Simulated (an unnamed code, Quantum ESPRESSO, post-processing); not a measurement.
# Screening and band shifts of honeycomb PbTe, 1 layer, part 5 of 7

Aim: how honeycomb PbTe, 1 layer screens a field along its normal, and what the field does to its bands.

Quantum ESPRESSO 7.5; plane-wave DFT, vdW-DF-cx, GBRV ultrasoft pseudopotentials made under PBE; geometry and cross-check by the unnamed code with PAW datasets.

So far. Step 10 (Band structure: field 0.2 V/Å): Along this path the valence top lies at Γ and the conduction bottom at Γ. Step 11 (SCF with pw.x: field -0.2 V/Å): The dipole goes from 0.1241 to 0.0423 e Å, 0.4086 e Å per V/Å.

## (12) Electrostatic potential

f3.pot.in reads:

```
&inputpp
  prefix = 'f3'
  outdir = './out'
  filplot = 'f3.pot.dat'
  plot_num = 11
/
```

Command:

```
> OMP_NUM_THREADS=1 mpirun -n 4 pp.x -in f3.pot.in > f3.pot.out
```

Read from the output:

- slope of the potential above: -0.1993 eV/Å
- upper vacuum line continued to the top atoms, over the valence top: 4.736 eV
- slope of the potential below: -0.2001 eV/Å
- lower vacuum line continued to the bottom atoms, over the valence top: 5.546 eV

The slope in the vacuum is -0.199 eV/Å for an applied -0.20 V/Å, as it should be.

Each curve counts from the valence top of its own run.

The runs together. Potential energy against z:

```csv
z (Å),potential at 0 V/Å (eV),potential at 0.1 V/Å (eV),potential at 0.2 V/Å (eV),potential at -0.2 V/Å (eV)
0,5.46,5.09,4.73,6.20
1,5.80,5.18,4.57,7.05
2,5.80,5.28,4.77,6.85
3,5.80,5.38,4.97,6.65
4,5.80,5.48,5.16,6.45
5,5.80,5.58,5.36,6.25
6,5.75,5.63,5.51,6.00
7,5.10,5.06,5.02,5.19
8,9.11,9.10,9.10,9.11
9,7.75,7.75,7.75,7.74
10,-8.14,-8.14,-8.15,-8.14
11,-0.428,-0.421,-0.414,-0.440
12,4.03,4.08,4.13,3.93
13,4.38,4.52,4.66,4.12
14,4.42,4.65,4.89,3.97
15,4.43,4.76,5.09,3.78
16,4.43,4.86,5.29,3.58
17,4.43,4.96,5.49,3.38
18,4.43,5.06,5.69,3.18
```

## (13) Band structure: field -0.2 V/Å

f3.bands.in reads:

```
&control
  prefix = 'f3.bands'
  outdir = './out'
  pseudo_dir = './pseudo'
  calculation = 'bands'
  tefield = .true.
  dipfield = .true.
/
&system
  ibrav = 0
  nat = 2
  ntyp = 2
  ecutwfc = 40
  ecutrho = 200
  input_dft = 'vdw-df-cx'
  occupations = 'smearing'
  smearing = 'fd'
  degauss = 0.004
  edir = 3
  emaxpos = 0.97
  eopreg = 0.04
  eamp = -0.00388938
  nbnd = 16
/
&electrons
  conv_thr = 1e-07
  mixing_beta = 0.4
  electron_maxstep = 120
  mixing_mode = 'local-TF'
/
ATOMIC_SPECIES
  Te  127.6000  te_pbe_v1.uspp.F.UPF
  Pb  207.2000  pb_pbe_v1.uspp.F.UPF
CELL_PARAMETERS angstrom
  4.33985851211614 0.00000000000000 0.00000000000000
  -2.16992925605807 3.75842772032271 -0.00000000000000
  0.00000000000000 0.00000000000000 18.70000000000000
ATOMIC_POSITIONS crystal
  Te  0.666666666667 0.333333333333 0.455019670102
  Pb  0.333333333333 0.666666666667 0.544980329898
K_POINTS crystal_b
4
  0.0000000000 0.0000000000 0.0000000000 14
  0.5000000000 0.0000000000 0.0000000000 14
  0.3333333333 0.3333333333 0.0000000000 14
  0.0000000000 0.0000000000 0.0000000000 1
```

Command:

```
> cp -r out/f3.save out/f3.bands.save
> cp out/f3.xml out/f3.bands.xml
> OMP_NUM_THREADS=1 mpirun -n 4 pw.x -nk 4 -in f3.bands.in > f3.bands.out
```

Numbers of over 12 decimals in the logs are rounded to 6 here.

The log of the run:

```text
[banner, memory and clock lines left out]
Program PWSCF v.7.5 starts
[citation notice left out]

[...]
bravais-lattice index     =            0
     lattice parameter (alat)  =       8.2011  a.u.
     unit-cell volume          =    2058.3536 (a.u.)^3
     number of atoms/cell      =            2
     number of atomic types    =            2
     number of electrons       =        20.00
     number of Kohn-Sham states=           16
     kinetic-energy cutoff     =      40.0000  Ry
     charge density cutoff     =     200.0000  Ry
     Exchange-correlation= VDW-DF-CX
                           (   1   4  27   0   1   0   0)

[...]
PseudoPot. # 1 for Te read from file:
     ./pseudo/te_pbe_v1.uspp.F.UPF
     Pseudo is Ultrasoft + core correction, Zval =  6.0
     Generated by new atomic code, or converted to UPF format
     Using radial grid of  891 points,  5 beta functions with:
                l(1) =   0
                l(2) =   0
                l(3) =   1
                l(4) =   1
                l(5) =   2
     Q(r) pseudized with  6 coefficients,  rinner =    1.800   1.800   1.800
                                                       1.800   1.800

     PseudoPot. # 2 for Pb read from file:
     ./pseudo/pb_pbe_v1.uspp.F.UPF
     Pseudo is Ultrasoft + core correction, Zval = 14.0
     Generated by new atomic code, or converted to UPF format
     Using radial grid of  899 points,  6 beta functions with:
                l(1) =   0
                l(2) =   0
                l(3) =   1
                l(4) =   1
                l(5) =   2
                l(6) =   2
     Q(r) pseudized with  6 coefficients,  rinner =    1.000   1.000   1.000
                                                       1.000   1.000

     atomic species   valence    mass     pseudopotential
     Te                6.00   127.60000     Te( 1.00)
     Pb               14.00   207.20000     Pb( 1.00)

     No symmetry found

[...]
number of k points=    43  Fermi-Dirac smearing, width (Ry)=  0.0040
[...]
Dense  grid:    98367 G-vectors     FFT dimensions: (  40,  40, 160)

     Smooth grid:    70523 G-vectors     FFT dimensions: (  36,  36, 144)

     Check: negative core charge=   -0.000003

     The potential is recalculated from file :
     ./out/f3.bands.save/charge-density

     negative rho (up, down):  1.895E-02 0.000E+00

     %%%%%%%%%%%%%%%%%%%%%%%%%%%%%%%%%%%%%%%%%%%%%%%%%%%%%%%%%%%%%%%%%%%%%%%%
     %                                                                      %
     % You are using vdW-DF, which was implemented by the Thonhauser group. %
     % possible and the two reviews that describe the various versions:     %
     %                                                                      %
     %                                                                      %
     % If you are calculating stress with vdW-DF, please also cite:         %
     %                                                                      %
     %                                                                      %
     %%%%%%%%%%%%%%%%%%%%%%%%%%%%%%%%%%%%%%%%%%%%%%%%%%%%%%%%%%%%%%%%%%%%%%%%

     %%%%%%%%%%%%%%%%%%%%%%%%%%%%%%%%%%%%%%%%%%%%%%%%%%%%%%%%%%%%%%%%%%%%%%%%
     %                                                                      %
     %  vdW-DF NEWS:                                                        %
     %                                                                      %
     %  * vdW-DF3 is now available. DOI: 10.1021/acs.jctc.0c00471           %
     %    use with input_dft = 'vdW-DF3-opt1' or 'vdW-DF3-opt2'             %
     %                                                                      %
     %  * Unscreened and range-separated hybrid vdW-DF-cx functionals       %
     %    DOI: 10.1063/1.4986522 and 10.1088/1361-648X/ac2ad2               %
     %    use with input_dft = 'vdW-DF-cx0'    and 'vdW-DF-ahcx'            %
     %  * Unscreened and range-separated hybrid vdW-DF2-b86r functionals    %
     %    DOI: 10.1063/1.4986522 and DOI: 10.1103/PhysRevX.12.041003        %
     %    use with input_dft = 'vdW-DF2-br0' and 'vdW-DF2-ahbr'             %
     %                                                                      %
     %%%%%%%%%%%%%%%%%%%%%%%%%%%%%%%%%%%%%%%%%%%%%%%%%%%%%%%%%%%%%%%%%%%%%%%%

     Adding external electric field

     Computed dipole along edir(3) :
        Dipole                0.0800 Ry au,          0.2034 Debye
        Dipole field          0.0005 Ry au,

        E field amplitude [Ha a.u.]: -3.8894E-03
        Potential amp.       -0.2970 Ry
        Total length         33.9244 bohr

     Starting wfcs are   13 randomized atomic wfcs +    3 random wfcs

     Band Structure Calculation
     Davidson diagonalization with overlap

     ethr =  5.00E-10,  avg # of iterations =101.3

     End of band structure calculation

          k = 0.0000 0.0000 0.0000 (  8849 PWs)   bands (ev):

   -18.7134 -18.7134 -18.6662 -18.6662 -18.6623 -13.5041  -9.0451  -2.7510
    -2.5142  -2.5142  -1.0054   0.4500   1.1098   1.1098   1.8610   2.6945

          k = 0.0357 0.0206 0.0000 (  8833 PWs)   bands (ev):

   -18.7138 -18.7130 -18.6665 -18.6662 -18.6619 -13.4936  -9.0479  -2.7818
    -2.5796  -2.5327  -0.9276   0.4680   1.0633   1.1261   1.8786   2.7161

[...]
```

Band numbers count within the set of bands kept for display. Electronic bands along the path, in eV, zero at the highest filled level of the SCF mesh; v1 is the highest filled band, c1 the lowest empty one:

```csv
point,v4,v3,v2,v1,c1,c2,c3,c4
Γ,-6.53,-0.24,0.00,0.00,1.51,2.96,3.62,3.62
halfway,-6.76,-1.82,-0.61,-0.27,1.86,3.35,3.83,4.00
M,-7.42,-2.27,-1.06,-0.98,2.13,3.05,4.02,5.20
halfway,-7.47,-2.31,-1.50,-0.96,2.48,3.40,3.60,5.51
K,-7.56,-2.52,-1.46,-1.11,2.24,3.62,3.92,6.14
halfway,-6.86,-1.83,-1.24,-0.25,2.30,3.44,3.63,4.03
Γ,-6.53,-0.24,0.00,0.00,1.51,2.96,3.62,3.62
```

The electronic bands as a text plot (rows in eV, shown from -7.6 to 5.2 only):

```
    4.9 |+      +++++     +++++               +++     +++++     +
    4.4 |+++++++       +++                       +++       ++++++
    3.9 |++++++++++++++++++++++++++  ++++++++++++++++++++++++++++
    3.3 | +++++++++++++++++++   ++++++++  ++++++++++++++++++++++
    2.8 |++++                +++                             ++++
    2.3 |                 +++++++++++++++++++++++++++++++++
    1.7 |+++++++++++++++++                                 ++++++
    1.2 |
    0.7 |
    0.2 |****                                                ****
   -0.4 |***************                       ******************
   -0.9 |    ***    ***************************       *******
   -1.4 |       ***             **************     ******
   -2.0 |          *****                      ********
   -2.5 |               ***********************
   -3.0 |
   -3.6 |
   -4.1 |
   -4.6 |
   -5.2 |
   -5.7 |
   -6.2 |
   -6.8 |**************                            **************
   -7.3 |              ****************************
         Γ                   M           K                      Γ
```

Upper empty bands that drop with the field can be states of the vacuum, held by the sawtooth; they depend on the cell's width.

Along this path the valence top lies at Γ and the conduction bottom at Γ.

## (14) Valence density

The density shows how far the electrons spill into the vacuum.

f0.rho.in reads:

```
&inputpp
  prefix = 'f0'
  outdir = './out'
  filplot = 'f0.rho.dat'
  plot_num = 0
/
```

Command:

```
> OMP_NUM_THREADS=1 mpirun -n 4 pp.x -in f0.rho.in > f0.rho.out
```

The log of the run:

```text
[banner, memory and clock lines left out]
Program POST-PROC v.7.5 starts

          URL

     ./out/f0.save/

     IMPORTANT: XC functional enforced from input :
     Exchange-correlation= VDW-DF-CX
                           (   1   4  27   0   1   0   0)
     Any further DFT definition will be discarded
     Please, verify this is what you really want

     Check: negative core charge=   -0.000003

     negative rho (up, down):  1.900E-02 0.000E+00

     %%%%%%%%%%%%%%%%%%%%%%%%%%%%%%%%%%%%%%%%%%%%%%%%%%%%%%%%%%%%%%%%%%%%%%%%
     %                                                                      %
     % You are using vdW-DF, which was implemented by the Thonhauser group. %
     % possible and the two reviews that describe the various versions:     %
     %                                                                      %
     %                                                                      %
     % If you are calculating stress with vdW-DF, please also cite:         %
     %                                                                      %
     %                                                                      %
     %%%%%%%%%%%%%%%%%%%%%%%%%%%%%%%%%%%%%%%%%%%%%%%%%%%%%%%%%%%%%%%%%%%%%%%%

     %%%%%%%%%%%%%%%%%%%%%%%%%%%%%%%%%%%%%%%%%%%%%%%%%%%%%%%%%%%%%%%%%%%%%%%%
     %                                                                      %
     %  vdW-DF NEWS:                                                        %
     %                                                                      %
     %  * vdW-DF3 is now available. DOI: 10.1021/acs.jctc.0c00471           %
     %    use with input_dft = 'vdW-DF3-opt1' or 'vdW-DF3-opt2'             %
     %                                                                      %
     %  * Unscreened and range-separated hybrid vdW-DF-cx functionals       %
     %    DOI: 10.1063/1.4986522 and 10.1088/1361-648X/ac2ad2               %
     %    use with input_dft = 'vdW-DF-cx0'    and 'vdW-DF-ahcx'            %
     %  * Unscreened and range-separated hybrid vdW-DF2-b86r functionals    %
     %    DOI: 10.1063/1.4986522 and DOI: 10.1103/PhysRevX.12.041003        %
     %    use with input_dft = 'vdW-DF2-br0' and 'vdW-DF2-ahbr'             %
     %                                                                      %
     %%%%%%%%%%%%%%%%%%%%%%%%%%%%%%%%%%%%%%%%%%%%%%%%%%%%%%%%%%%%%%%%%%%%%%%%

     Adding external electric field

     Computed dipole along edir(3) :
        Dipole                0.2344 Ry au,          0.5959 Debye
        Dipole field          0.0014 Ry au,

        Potential amp.       -0.0971 Ry
        Total length         33.9244 bohr

     Calling punch_plot, plot_num =   0
     Writing data to file  f0.rho.dat
     Message from routine chdens:
     namelist plot not found or invalid, exiting

Note: The following floating-point exceptions are signalling: IEEE_UNDERFLOW_FLAG
Note: The following floating-point exceptions are signalling: IEEE_UNDERFLOW_FLAG
Note: The following floating-point exceptions are signalling: IEEE_UNDERFLOW_FLAG
Note: The following floating-point exceptions are signalling: IEEE_UNDERFLOW_FLAG
```

This step gave:

* electrons by integration: 20.00 e

Mean over planes. Table of valence density, planar mean by z:

z (Å), valence density, planar mean (e/Å³) and a bar:
```
      4.5      0.000 
      5.0      0.000 
      5.5      0.001 
      6.0      0.002 
      6.5      0.007 
      7.0      0.028 #
      7.5      0.092 ####
      8.0      0.160 ########
      8.5      0.183 #########
      9.0      0.218 ##########
      9.5      0.336 ################
     10.0      0.630 ##############################
     10.5      0.575 ###########################
     11.0      0.169 ########
     11.5      0.044 ##
     12.0      0.012 #
     12.5      0.004 
     13.0      0.001 
     13.5      0.000 
     14.0      0.000 
     14.5      0.000
```

Valence density in the ca plane at fractional y = 0.333, with atoms of Te within 0.2 Å of it. It is the smooth field of the valence electrons, not physical close to the nuclei.

Ten even steps from '0' (0.00 e/Å³) to '9' (0.48 e/Å³), each cell a mean:
```
00000000000000000146764321000000000000000000
00000000000000001489897310000000000000000000
00000000000000001694468410000000000000000000
00000000000000002694468410000000000000000000
00000000000000001498797310000000000000000000
00000000000000000247875321000000000000000000
00000000000000000012333332100000000000000000
00000000000000000001122443100000000000000000
00000000000000000000112443100000000000000000
00000000000000000012233332100000000000000000
```
Columns run along c (18.7 Å), rows up along a (4.3 Å). Atoms in or near the plane, at fractional coordinates: Te at (0.46, 0.67).

The density integrates to 20.000 electrons, as the 20 of the input ask.

## (15) Valence density

f2.rho.in reads:

```
&inputpp
  prefix = 'f2'
  outdir = './out'
  filplot = 'f2.rho.dat'
  plot_num = 0
/
```

Command:

```
> OMP_NUM_THREADS=1 mpirun -n 4 pp.x -in f2.rho.in > f2.rho.out
```

## (16) Charge moved by a field of 0.2 V/Å

This step gave:

```
largest charge moved across a plane : 0.001152 e/Å²
dipole step                         : -0.8968 eV
```

Planar mean against z:

```csv
z (Å),planar mean (e/Å³)
1.5,3.2e-8
2.0,8.3e-8
2.5,2.2e-7
3.0,5.8e-7
3.5,1.5e-6
4.0,4.1e-6
4.5,1.1e-5
5.0,2.7e-5
5.5,6.1e-5
6.0,1.3e-4
6.5,2.9e-4
7.0,5.4e-4
7.5,6.1e-4
8.0,3.2e-4
8.5,2.3e-4
9.0,8.4e-5
9.5,-3.5e-5
10.0,-1.4e-4
10.5,-2.1e-4
11.0,-4.4e-4
11.5,-6.2e-4
12.0,-4.4e-4
12.5,-2.3e-4
13.0,-1.2e-4
13.5,-5.8e-5
14.0,-2.7e-5
14.5,-1.2e-5
15.0,-5.0e-6
15.5,-2.1e-6
16.0,-8.3e-7
16.5,-3.3e-7
17.0,-1.3e-7
17.5,-4.8e-8
```

Running integral, electrons below z against z:

```csv
z (Å),"running integral, electrons below z (e/Å²)"
2,4.6e-8
3,3.3e-7
4,2.3e-6
5,1.6e-5
6,9.0e-5
7,4.2e-4
8,9.4e-4
9,0.00114
10,0.00109
11,8.5e-4
12,3.0e-4
13,7.2e-5
14,1.4e-5
15,2.5e-6
16,3.9e-7
17,5.5e-8
```

## (17) Polarisability from the dipole between 0 and 0.1 V/A

Numbers from this step:

| Quantity | Value |
| --- | --- |
| change of slope in the vacuum | 0.09991 eV/Å |
| polarisability a cell | 5.833 Å³ |
| sheet polarisability 4πα/A | 4.494 Å |

The change of the potential energy, second field less first by z:

z (Å), change of the potential energy, second field less first (eV) and a bar from the least value:
```
      0.0     -0.365 #######
      0.5     -0.670 
      1.0     -0.620 #
      1.5     -0.570 ##
      2.0     -0.520 ###
      2.5     -0.470 #####
      3.0     -0.420 ######
      3.5     -0.370 #######
      4.0     -0.321 ########
      4.5     -0.271 #########
      5.0     -0.221 ##########
      5.5     -0.172 ###########
      6.0     -0.124 #############
      6.5     -0.080 ##############
      7.0     -0.042 ##############
      7.5     -0.016 ###############
      8.0     -0.004 ###############
      8.5      0.001 ###############
      9.0      0.001 ###############
      9.5     -0.001 ###############
     10.0     -0.002 ###############
     10.5      0.000 ###############
     11.0      0.006 ################
     11.5      0.022 ################
     12.0      0.052 #################
     12.5      0.091 ##################
     13.0      0.135 ###################
     13.5      0.183 ####################
     14.0      0.231 #####################
     14.5      0.281 ######################
     15.0      0.331 #######################
     15.5      0.381 ########################
     16.0      0.431 #########################
     16.5      0.481 ###########################
     17.0      0.531 ############################
     17.5      0.581 #############################
     18.0      0.631 ##############################
     18.5     -0.005 ###############
```

## (18) Dipole against field

The dipole along the normal, dipole moment by applied field:

```csv
applied field (V/Å),"dipole along the normal, dipole moment (e·Å)"
-0.200,0.0423
0.000,0.124
0.100,0.165
0.200,0.205
```

## (19) The same in the unnamed code: field 0.1 V/Å

A second code with its own PAW datasets, on the same atoms.

Level of this step: plane-wave DFT, PBE, unnamed-code PAW (unnamed code).

input.yaml reads:

```yaml
crystal:
  lattice:
    - [4.3398585121, 0.0, 0.0]
    - [-2.1699292561, 3.7584277203, 0.0]
    - [0.0, 0.0, 18.7]
  atoms:
    - { symbol: Te, position: [0.6666666667, 0.3333333333, 0.4550196701] }
    - { symbol: Pb, position: [0.3333333333, 0.6666666667, 0.5449803299] }
kpoints:
  mp_grid: { grid: [6, 6, 1] }
hamiltonian:
  xc: pbe
scf:
  occupations: { method: fermi_dirac, width: 0.054 }
  convergence: { dr2_threshold: 1.0e-09 }
efield:
  axis: 3
  dipole_correction: true
  ramp_position: 0.97
  ramp_width: 0.04
  amplitude: 0.1
output:
  write_potential: true
  write_density: true
  volumetric_format: npy
```

Command:

```
> dft run input.yaml --threads 4 --pin off --max-ram 8192MiB --backend cpu --events-out ev --progress --plain --runs-dir out
```

The log of the run:

```text
[...]
Crystal: 2 atoms, lattice volume = 305.017 Å³
Basis set: ecut = 420 eV, 5997 PW (Γ)
Bands: 19, of which v1, the nominal top of the filled ones, is band 15 counted from 1 (14 counted from 0)
Symmetry: 6 space group operations
[...]
k-points: 7 of 36 (time reversal used)
[...]
SCF iter   1: F=—  HF=-18887.017912 eV  |F-HF|=—  |Δ(HF+E_count)|=         —  Δρ=9.72e-3  dr2=1.34e0  ethr=3.10e-3  p=0.038 e·Å  D=2.25e-2 V/Å  ΔV_dip=-0.42 eV  dr2_dipole=2.37e-1  V_vac-E_F(+/−)=5.48/4.17 eV  ⟨swp⟩=7.7  Hψ=836  notcnv=0
[...]
SCF iter  10: F=-18886.783017 eV  HF=-18886.783017 eV  |F-HF|=1.89e-10  |Δ(HF+E_count)|=  5.93e-10  Δρ=2.71e-7  dr2=2.09e-10  ethr=3.33e-12  p=0.165 e·Å  D=9.80e-2 V/Å  ΔV_dip=-1.83 eV  dr2_dipole=4.80e-13  V_vac-E_F(+/−)=4.06/4.16 eV  ⟨swp⟩=3.1  Hψ=453  notcnv=0
SCF 1 converged in 10 iterations: F = -18886.783017 eV  dr2 = 2.09e-10
[...]
SCF converged after 10 iterations
Free energy (F): -18886.783017 eV
[...]
Internal energy: -18886.783017 eV  (E = F + TS)
E sigma→0 (E₀):  -18886.783017 eV
Entropy (-TS):   -0.000000 eV (-0.000 meV/atom)
Fermi energy:    -1.234955 eV
Dipole field:    D = 0.098026 V/Å  (p = 0.165236 e·Å, saw-weighted, corrected)
Work function:   not extracted (applied field tilts the vacuum); planar V_es + V_field profile in the machine report
[...]
--- Band table (eV; the first three rows and the last of 7) ---
  k-point 0: bands = [... 11 lower, -8.5542, -2.3172, -2.0750, -2.0750, -0.4408, 1.5970, 1.5970, 2.3444]
  k-point 1: bands = [... 11 lower, -8.6295, -3.3111, -2.4054, -2.2272, 0.0385, 1.3564, 1.8468, 2.6902]
  k-point 2: bands = [... 11 lower, -9.0165, -4.2475, -2.9207, -2.6099, -0.1779, 1.4612, 2.0118, 3.3433]
  k-point 6: bands = [... 11 lower, -9.5460, -4.5967, -3.5652, -3.1680, 0.1760, 1.5904, 1.9657, 4.7975]
```

Wall time 3.1 s (4 threads); peak memory 0.53 GiB.

Read from the output:

| Item | Value |
| --- | --- |
| free energy | -18886.7830 eV |
| Fermi energy | -1.235 eV |
| gap by band count | 1.634 eV |
| dipole along the normal | 0.1652 e·Å |

At 0.1 V/Å the unnamed code's dipole is 0.1652 e Å against 0.1645 from pw.x, under another functional.

(Continued in part 6 of 7.)

[Logs are printed without paths, hosts, clocks, repeated set-up lines and the standing remarks that a program may print on its own settings, such as how far it seeks lower states.]

[Hosts, paths, dates, database ids (printed as entryN), source tags and the programs' standing remarks are cut or masked in the printed files.]

[Maps of the electrostatic potential energy from the unnamed code leave out the sawtooth potential of an applied field or a dipole correction, so their vacuum need not be flat; planar profiles and work functions include it.]
